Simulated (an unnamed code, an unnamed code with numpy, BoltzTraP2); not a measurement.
# AlN: band edges, effective masses and transport, part 3 of 3

Aim: where do the bands of AlN have their extrema, how heavy are electrons and holes, and what Seebeck coefficient follows?

unnamed code; DFT LDA, scalar-relativistic, plane waves, PAW.

So far, gap on the ground-state mesh (eV): step 2 (a first look on a coarse mesh) 4.24; step 3 (run at the given cell) 4.21; step 4 (band mesh and path) 4.21; step 6 (effective masses) 4.21. Also electron density-of-states mass at 300 K (m_e): step 7 (Boltzmann transport at constant relaxation time) 0.313.

The database entry behind the starting cell differs from later determinations by our own check (inner coordinate u about 0.002 short), so it need not match the best structure at ambient conditions.

## (8) BoltzTraP2

BoltzTraP2 reads the same dense bands, as an independent check.

This step: DFT LDA, scalar-relativistic, plane waves, PAW; rigid bands, constant relaxation time (BoltzTraP2 26.3.1).

Started as:

```
btp2 -vv -n 4 interpolate -m 10 -e -0.2 -E 0.2 boltztrap.boltztrap
btp2 -vv -n 4 integrate interpolation.bt2 200:900:200
```

Numbers of over 12 decimals in the logs are rounded to 6 here.

The log of the run:

```text
[... loader messages cut ...]
INFO    │ successfully loaded a VASP calculation
INFO    │ Fermi energy: 0.329188
INFO    │ Number of independent second-order linear response tensors: 2
INFO    │ Nvalence (before BANDANA) = 16.0
INFO    │ BANDANA output
INFO    │ 2 0.030136 0.129536 True
INFO    │ 3 0.044342 0.221168 True
INFO    │ 4 0.087242 0.231293 True
INFO    │ 5 0.108587 0.243686 True
INFO    │ 6 0.162514 0.243686 True
INFO    │ 7 0.163434 0.251815 True
INFO    │ 8 0.406560 0.519574 True
INFO    │ 9 0.442829 0.553390 True
INFO    │ Nvalence (after BANDANA chops off low and high lying bands) = 12.0
INFO    │ there are 427 irreducible k points in the input
INFO    │ 4270 irreducible k points have been requested
INFO    │ 24 unique rotations
INFO    │ 102480 total k points in the sphere
INFO    │ 4857 irreducible k points have been generated
INFO    │ the interpolation took 1.98 s
INFO    │ about to save the results to <dir>
INFO    │ saving the results took 0.258 s
INFO    │ successfully loaded a BT2 calculation
INFO    │ Fermi energy: 0.329188
INFO    │ sucessfully loaded interpolation.bt2
INFO    │ rebuilding the bands took 1.32 s
INFO    │ computing the DOS took 0.869 s
INFO    │ smoothing the DOS took 0.00121 s
INFO    │ Temperatures: [200. 400. 600. 800.]
INFO    │ Fermi level from DFT: 0.329188
INFO    │ Refined Fermi level: 0.329274
INFO    │ Intrinsic chemical potential for each T: [0.32927386 0.32927386 0.32927386 0.32927386]
INFO    │ Chemical potentials: [0.05340236 0.05371891 0.05403545 ... 0.5294904  0.52980695 0.5301235 ]
INFO    │ computing the FD moments took 1.03 s
INFO    │ trace output file: interpolation.trace
INFO    │ conductivity/seebeck output file: interpolation.condtens
INFO    │ Hall coefficient output file: interpolation.halltens
INFO    │ JSON output file: interpolation.btj
```

Elapsed: 10 s, on 4 threads of Arm Neoverse V1, shared host; peak memory 0.79 GiB.

Resolved: 1.6 or more steps of the interpolation mesh to the thermal or Fermi wavevector, and some 400 points in the thermal shell; interpolated between the rows of .condtens and .halltens to the stated doping; y agrees with x. Transport, by row, the first 40 of 48 rows:

```
T (K)  doping (cm^-3, + holes)  mu - E_VBM (eV)  S x (uV/K)  S z (uV/K)  sigma/tau x (1/(Ω m s))  sigma/tau z (1/(Ω m s))  kappa_e/tau x (W/(m K s))  kappa_e/tau z (W/(m K s))  R_H xyz, B along z (cm³/C)  resolved by the mesh
  200                 -1.00e21            4.937       -33.4         -39                  5.71e19                  6.69e19                    2.60e14                    3.22e14                    -0.00598                   yes
  200                 -3.00e20            4.674       -17.2       -12.3                  1.96e19                  2.19e19                    1.03e14                    1.04e14                     -0.0221                    no
  200                 -1.00e20            4.448         -25       -27.1                  8.11e18                  8.26e18                    3.69e13                    3.97e13                     -0.0607                    no
  200                 -3.00e19            4.318       -61.4       -63.9                  2.40e18                  2.58e18                    1.19e13                    1.14e13                       -0.22                    no
  200                 -1.00e19            4.258      -116.9      -110.9                  8.62e17                  9.14e17                    3.53e12                    3.71e12                      -0.629                    no
  200                 -1.00e18            4.197      -293.6        -285                  8.82e16                  9.80e16                    3.25e11                    3.57e11                       -6.25                    no
  200                  1.00e18           0.0582       520.7       502.5                  7.98e15                  7.67e16                    3.17e10                    2.17e11                        5.78                   yes
  200                  1.00e19           0.0169         325       302.8                  7.99e16                  7.68e17                    3.21e11                    2.27e12                       0.575                   yes
  200                  3.00e19          -0.0056       235.7       208.8                  2.39e17                  2.26e18                    9.82e11                    7.23e12                        0.19                   yes
  200                  1.00e20           -0.038       149.1       119.4                  7.97e17                  6.70e18                    3.45e12                    2.46e13                      0.0556                   yes
  200                  3.00e20           -0.086        88.9        62.7                  2.45e18                  1.58e19                    1.13e13                    6.84e13                      0.0181                   yes
  200                  1.00e21          -0.1825        55.5        28.1                  8.64e18                  3.58e19                    4.58e13                    1.70e14                     0.00672                   yes
  400                 -1.00e21            4.927       -54.3       -66.5                  5.48e19                  6.61e19                    5.71e14                    6.92e14                    -0.00621                   yes
  400                 -3.00e20            4.671         -32       -30.8                  2.03e19                  2.16e19                    2.05e14                    2.12e14                     -0.0212                   yes
  400                 -1.00e20            4.444       -58.9       -58.7                  7.89e18                  8.19e18                    7.17e13                    7.40e13                     -0.0619                   yes
  400                 -3.00e19            4.309      -117.7      -117.4                  2.45e18                  2.54e18                    2.11e13                    2.20e13                      -0.212                    no
  400                 -1.00e19            4.239      -191.1      -189.2                  8.39e17                  8.75e17                    6.62e12                    7.01e12                      -0.634                   yes
  400                 -1.00e18            4.145      -379.8      -375.7                  8.52e16                  9.04e16                    6.29e11                    6.75e11                       -6.31                   yes
  400                  1.00e18           0.1562         628       581.8                  8.15e15                  6.04e16                    7.58e10                    3.65e11                        5.83                   yes
  400                  1.00e19           0.0758       430.8       384.2                  8.16e16                  5.99e17                    7.67e11                    3.66e12                       0.583                   yes
  400                  3.00e19           0.0356       338.5       291.2                  2.45e17                  1.76e18                    2.33e12                    1.10e13                       0.195                   yes
  400                  1.00e20          -0.0138       242.4         194                  8.22e17                  5.51e18                    8.04e12                    3.68e13                      0.0588                   yes
  400                  3.00e20          -0.0724       167.3       117.8                  2.52e18                  1.42e19                    2.63e13                    1.06e14                      0.0204                   yes
  400                  1.00e21          -0.1679       120.5        61.1                  8.83e18                  3.30e19                    1.02e14                    2.97e14                     0.00793                   yes
  600                 -1.00e21            4.912       -74.4         -90                  5.42e19                  6.57e19                    8.96e14                    1.08e15                    -0.00625                   yes
  600                 -3.00e20            4.662         -52       -54.3                  2.03e19                  2.14e19                    3.22e14                    3.51e14                     -0.0211                   yes
  600                 -1.00e20            4.436       -86.5       -86.5                  7.76e18                  8.05e18                    1.01e14                    1.06e14                     -0.0622                   yes
  600                 -3.00e19            4.294      -159.2      -159.1                  2.43e18                  2.52e18                    2.95e13                    3.07e13                       -0.21                    no
  600                 -1.00e19            4.211      -241.4      -240.3                  8.23e17                  8.57e17                    9.53e12                    1.00e13                      -0.632                   yes
  600                 -1.00e18            4.079      -433.7      -431.7                  8.31e16                  8.70e16                    9.30e11                    9.85e11                       -6.32                   yes
  600                  1.00e18           0.2714       712.1       639.8                  8.50e15                  4.78e16                    1.44e11                    4.58e11                        6.76                   yes
  600                  1.00e19           0.1516       514.7         442                  8.50e16                  4.75e17                    1.46e12                    4.60e12                       0.677                   yes
  600                  3.00e19           0.0932       421.6       348.6                  2.56e17                  1.41e18                    4.40e12                    1.38e13                       0.227                   yes
  600                  1.00e20           0.0254       323.3       249.4                  8.57e17                  4.48e18                    1.49e13                    4.57e13                      0.0691                   yes
  600                  3.00e20          -0.0459       242.9       167.3                  2.62e18                  1.20e19                    4.59e13                    1.33e14                      0.0242                   yes
  600                  1.00e21          -0.1468       177.5       100.8                  9.14e18                  2.98e19                    1.55e14                    3.97e14                     0.00844                   yes
  800                 -1.00e21            4.891         -94      -110.1                  5.35e19                  6.51e19                    1.22e15                    1.46e15                    -0.00628                   yes
  800                 -3.00e20            4.645         -77         -84                  2.00e19                  2.13e19                    4.58e14                    5.27e14                     -0.0211                   yes
  800                 -1.00e20            4.424      -113.1      -114.5                  7.60e18                  7.90e18                    1.36e14                    1.46e14                     -0.0626                   yes
  800                 -3.00e19            4.271      -192.7      -193.1                  2.39e18                  2.48e18                    3.84e13                    4.08e13                       -0.21                   yes
```

Where its mesh resolves the carriers it lies within 2 µV/K of the own sums, in the mean over directions.

## (9) Transport again, with the gap or the interpolation changed

A gap that is too small overstates the minority carriers when hot, so the conduction bands are shifted up rigidly.

This step: DFT LDA, scalar-relativistic, plane waves, PAW (unnamed code with numpy post-processing).

This step gave:

| Quantity | Value |
| --- | --- |
| gap used | 6.2 eV |

Mean of the diagonal. Table of Seebeck coefficient by n-type doping:

```
n-type doping (cm^-3)  300 K (μV/K)  600 K (μV/K)  900 K (μV/K)
               1.0e17          -541          -632          -688
               1.0e18          -344          -434          -490
               3.0e18          -253          -341          -397
               1.0e19          -160          -242          -296
               3.0e19         -92.3          -158          -208
               1.0e20         -44.8         -86.5          -128
               3.0e20         -22.9         -52.5         -93.8
               1.0e21         -45.4         -79.9          -109
```

Mean of the diagonal. Table of Seebeck coefficient by p-type doping:

| p-type doping (cm^-3) | 300 K (μV/K) | 600 K (μV/K) | 900 K (μV/K) |
| --- | --- | --- | --- |
| 1.0e17 | 768 | 887 | 976 |
| 1.0e18 | 570 | 688 | 778 |
| 3.0e18 | 476 | 594 | 683 |
| 1.0e19 | 373 | 491 | 580 |
| 3.0e19 | 281 | 397 | 486 |
| 1.0e20 | 187 | 299 | 385 |
| 3.0e20 | 116 | 218 | 298 |
| 1.0e21 | 72.3 | 152 | 215 |

Settings: bands on 24×24×12 points, 2656 star functions (5 a point), sums on 135×135×72; conduction bands shifted by 1.99 eV, to a gap of 6.20 eV (a typed value near the measured gaps).

For p-type 1e18 cm⁻³ at 900 K the Seebeck coefficient goes from 778 to 778 µV/K.

## (10) What came out

```json
{"gap": "4.211 eV, direct", "valence-band maximum": "Γ", "conduction-band minimum": "Γ", "electron masses (mₑ)": "0.299, 0.31, 0.31", "hole masses (mₑ)": "0.233, 2.44, 2.44", "Seebeck coefficient at 300 K, n-type 1e19 cm⁻³ (x, y, z)": "-160, -160, -161 µV/K", "Seebeck coefficient at 300 K, p-type 1e19 cm⁻³ (x, y, z)": "386, 386, 346 µV/K"}
```

AlN has a direct gap of 4.21 eV at this level, from Γ to Γ, with conductivity masses of 0.31 mₑ (from the curvature) for electrons and 0.59 mₑ for holes. The conduction valley is nearly isotropic. At 1e20 cm⁻³ and 300 K the power factor over τ is larger for holes, by a factor of 4.7; equal relaxation times are assumed, which favours heavy bands. BoltzTraP2 and the finer own interpolation differ by 0 µV/K in the median over 11 shared points, 1 at most. Between 1e17 and 1e18 cm⁻³ the Seebeck coefficient of holes falls by 198 µV/K, the (k/e) ln 10 = 198 µV/K a decade of a non-degenerate gas. Semilocal functionals usually give gaps that are too small, and light masses that are too light along with them. The cell is held at the given size, where this functional leaves a pressure of -4.7 GPa; gaps, masses and elastic constants belong to that cell. Heavy hole masses rest on level differences of a few meV, which the changing plane-wave count disturbs at this cutoff; they can be off by a quarter.

[Launcher and loader lines and one remark on files are left out of these logs.]

[Logs are printed without paths, hosts, clocks, repeated set-up lines and the standing remarks that a program may print on its own settings, such as how far it seeks lower states.]

[Hosts, paths, dates, database ids (printed as entryN), source tags and the programs' standing remarks are cut or masked in the printed files.]
